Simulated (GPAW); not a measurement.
# CsPbBr3 (Pm-3m): dielectric function, part 2 of 2

Wanted: the dielectric function of CsPbBr3 (Pm-3m), with cost.

GPAW 26.7.0; LDA and many-body steps on it, plane waves.

So far. Step 4 (ALDA response): The static value is 6.22. Step 5 (RPA response, local-field cutoff (4×4×4 mesh, 279 …): The static value is 6.57.

## (6) RPA response, fewer bands (4×4×4 mesh, 24 bands, screening to 50 eV, broadening 0.2 eV)

Level of this step: linear response, RPA, on LDA, plane waves, PAW (GPAW).

run.py

```python
import json
import numpy as np
from gpaw.mpi import world
from gpaw.response.df import DielectricFunction

df = DielectricFunction('full.gpw',
    ecut=50,
    nbands=24,
    eta=0.2,
    frequencies={'type': 'nonlinear', 'domega0': 0.05, 'omega2': 10.0},
    intraband=False,
    txt='df.txt')
res = {'optical': {}, 'eels': []}
for d in 'x':
    y0, y = df.get_dielectric_function(direction=d, xc='RPA', filename=None)
    res['optical'][d] = [y0.real, y0.imag, y.real, y.imag]
res['w'] = df.get_frequencies()
for q_c in []:
    res['eels'].append(df.get_eels_spectrum(q_c=q_c, xc='RPA', filename=None))

if world.rank == 0:
    with open('result.json', 'w') as f:
        json.dump(res, f, default=lambda x: x.tolist())
```

Launch:

```sh
> mpirun -n 4 gpaw python run.py
```

Numbers of over 12 decimals in the logs are rounded to 6 here.

Output:

```text
Using integrator: PointIntegrator
NonLinearFrequencyDescriptor(from 0.000 to 25.707 eV, 250 points)
Nonperiodic BCs:  [False False False]
Using integrator: PointIntegrator
NonLinearFrequencyDescriptor(from 0.000 to 25.707 eV, 250 points)
Nonperiodic BCs:  [False False False]

Calculating chi0 body with:
    Ground state adapter containing:
    Number of spins: 1
    Number of kpoints: 64
    Number of irreducible kpoints: 10
    Number of completely occupied states: 22
    Number of partially occupied states: 22
    Occupied states memory: 9.063720703125 M / cpu

[...]
Number of spins: 1
    Number of kpoints: 64
    Number of irreducible kpoints: 10
    Number of completely occupied states: 22
    Number of partially occupied states: 22
    Occupied states memory: 9.063720703125 M / cpu

    Linear response parametrization:
    Number of frequency points: 250
    Planewave cutoff: 50.0
    Number of bands: 24
    Number of planewaves: 171
    Broadening (eta): 0.2
Integrating chi0 head and wings.

Symmetries of q_c:
    Direct symmetries (Uq -> q): 48
    Indirect symmetries (TUq -> q): 0
In total 48 allowed symmetries.

  [... matrices ...]
10 groups of equivalent kpoints. 84.375% reduction.

Integral kind: spectral function wings
```

The job ended after 5.6 s (4 MPI ranks of AMD EPYC 9R14 (Zen 4), shared host; peak memory 2.1 GiB).

Numbers from this step:

```yaml
eps_at_zero_frequency: 4.619
the_same_without_local_fields: 4.815
```

## (7) RPA response, scissors (4×4×4 mesh, 279 bands, screening to 50 eV, broadening 0.2 eV)

run.py: that of step 6 with these lines changed.

```diff
@@ -7,3 +7,3 @@
     ecut=50,
-    nbands=24,
+    nbands=279,
     eta=0.2,
@@ -11,2 +11,3 @@
     intraband=False,
+    eshift=1.5,
     txt='df.txt')
```

Launch:

```sh
> mpirun -n 4 gpaw python run.py
```

Output:

```text
Using integrator: PointIntegrator
NonLinearFrequencyDescriptor(from 0.000 to 87.042 eV, 379 points)
Nonperiodic BCs:  [False False False]
Using integrator: PointIntegrator
NonLinearFrequencyDescriptor(from 0.000 to 87.042 eV, 379 points)
Nonperiodic BCs:  [False False False]

Calculating chi0 body with:
    Ground state adapter containing:
    Number of spins: 1
    Number of kpoints: 64
    Number of irreducible kpoints: 10
    Number of completely occupied states: 22
    Number of partially occupied states: 22
    Occupied states memory: 9.063720703125 M / cpu

[...]
Number of spins: 1
    Number of kpoints: 64
    Number of irreducible kpoints: 10
    Number of completely occupied states: 22
    Number of partially occupied states: 22
    Occupied states memory: 9.063720703125 M / cpu

    Linear response parametrization:
    Number of frequency points: 379
    Planewave cutoff: 50.0
    Number of bands: 279
    Number of planewaves: 171
    Broadening (eta): 0.2
Integrating chi0 head and wings.

Symmetries of q_c:
    Direct symmetries (Uq -> q): 48
    Indirect symmetries (TUq -> q): 0
In total 48 allowed symmetries.

  [... matrices ...]
10 groups of equivalent kpoints. 84.375% reduction.

Integral kind: spectral function wings
```

Wall time 15 s (4 MPI ranks); peak memory 3.1 GiB; 59 s of CPU time.

This step gave:

- ε at zero frequency: 4.490
- the same without local fields: 4.983

The static value is 4.49.

## (8) RPA response, no empty band (4×4×4 mesh, 22 bands, screening to 30 eV, broadening 0.2 eV)

run.py: that of step 7 with these lines changed.

```diff
@@ -6,4 +6,4 @@
 df = DielectricFunction('full.gpw',
-    ecut=50,
-    nbands=279,
+    ecut=30,
+    nbands=22,
     eta=0.2,
@@ -11,3 +11,2 @@
     intraband=False,
-    eshift=1.5,
     txt='df.txt')
```

Launch:

```sh
> mpirun -n 4 gpaw python run.py
```

Output:

```text
Using integrator: PointIntegrator
NonLinearFrequencyDescriptor(from 0.000 to 21.420 eV, 228 points)
Nonperiodic BCs:  [False False False]
Using integrator: PointIntegrator
NonLinearFrequencyDescriptor(from 0.000 to 21.420 eV, 228 points)
Nonperiodic BCs:  [False False False]

Calculating chi0 body with:
    Ground state adapter containing:
    Number of spins: 1
    Number of kpoints: 64
    Number of irreducible kpoints: 10
    Number of completely occupied states: 22
    Number of partially occupied states: 22
    Occupied states memory: 9.063720703125 M / cpu

[...]
Number of spins: 1
    Number of kpoints: 64
    Number of irreducible kpoints: 10
    Number of completely occupied states: 22
    Number of partially occupied states: 22
    Occupied states memory: 9.063720703125 M / cpu

    Linear response parametrization:
    Number of frequency points: 228
    Planewave cutoff: 30.0
    Number of bands: 22
    Number of planewaves: 81
    Broadening (eta): 0.2
Integrating chi0 head and wings.

Symmetries of q_c:
    Direct symmetries (Uq -> q): 48
    Indirect symmetries (TUq -> q): 0
In total 48 allowed symmetries.

  [... matrices ...]
10 groups of equivalent kpoints. 84.375% reduction.

Integral kind: spectral function wings
```

Wall time 4.7 s (4 MPI ranks); peak memory 1.4 GiB; 18 s of CPU time.

Numbers from this step:

| Item | Value |
| --- | --- |
| ε at zero frequency | 1 |
| the same without local fields | 1 |

The run ended normally, though the input holds a fault or crude settings.

The fault put into this input: no empty band.

## (9) The runs together

Times are wall times on 4 MPI ranks of AMD EPYC 9R14 (Zen 4), shared host, good to a factor of about two.

| run | ε(0) | without local fields | time |
| --- | --- | --- | --- |
| RPA response | 5.92 | 6.60 | 49 s |
| ALDA response | 6.22 | 6.60 | 32 s |
| RPA response, local-field cutoff (4×4×4 mesh, 279 bands, screening to 5 eV, broadening 0.2 eV) | 6.57 | 6.60 | 19 s |
| RPA response, fewer bands (4×4×4 mesh, 24 bands, screening to 50 eV, broadening 0.2 eV) | 4.62 | 4.81 | 5.6 s |
| RPA response, scissors (4×4×4 mesh, 279 bands, screening to 50 eV, broadening 0.2 eV) | 4.49 | 4.98 | 15 s |

## (10) What came out

| Item | Value |
| --- | --- |
| RPA response | ε(0) 5.92 |
| ALDA response | ε(0) 6.22 |
| RPA response, local-field cutoff (4×4×4 mesh, 279 bands, screening to 5 eV, broadening 0.2 eV) | ε(0) 6.57 |
| RPA response, fewer bands (4×4×4 mesh, 24 bands, screening to 50 eV, broadening 0.2 eV) | ε(0) 4.62 |
| RPA response, scissors (4×4×4 mesh, 279 bands, screening to 50 eV, broadening 0.2 eV) | ε(0) 4.49 |

What this shows: In the optical limit the electronic ε(0) is 5.92, against 6.60 without local fields. ALDA response: ε(0) = 6.22. RPA response, local-field cutoff (4×4×4 mesh, 279 bands, screening to 5 eV, broadening 0.2 eV): ε(0) = 6.57. RPA response, fewer bands (4×4×4 mesh, 24 bands, screening to 50 eV, broadening 0.2 eV): ε(0) = 4.62. RPA response, scissors (4×4×4 mesh, 279 bands, screening to 50 eV, broadening 0.2 eV): ε(0) = 4.49. ε(0) converges slowly with a Γ-centred mesh, and this one is not shown settled. Unless a shift is named, the levels are those of the density functional, and only a kernel with a long-range part can bind an exciton.

[Paths, hosts, dates, memory and timing lines, banners, echoed tables and standing remarks are left out of the program output.]

[Logs are printed without paths, hosts, clocks, repeated set-up lines and the standing remarks that a program may print on its own settings, such as how far it seeks lower states.]

[Runs of the session that timed out or met a known fault of the program may be left out.]

[Hosts, paths, dates, database ids (printed as entryN), source tags and the programs' standing remarks are cut or masked in the printed files.]
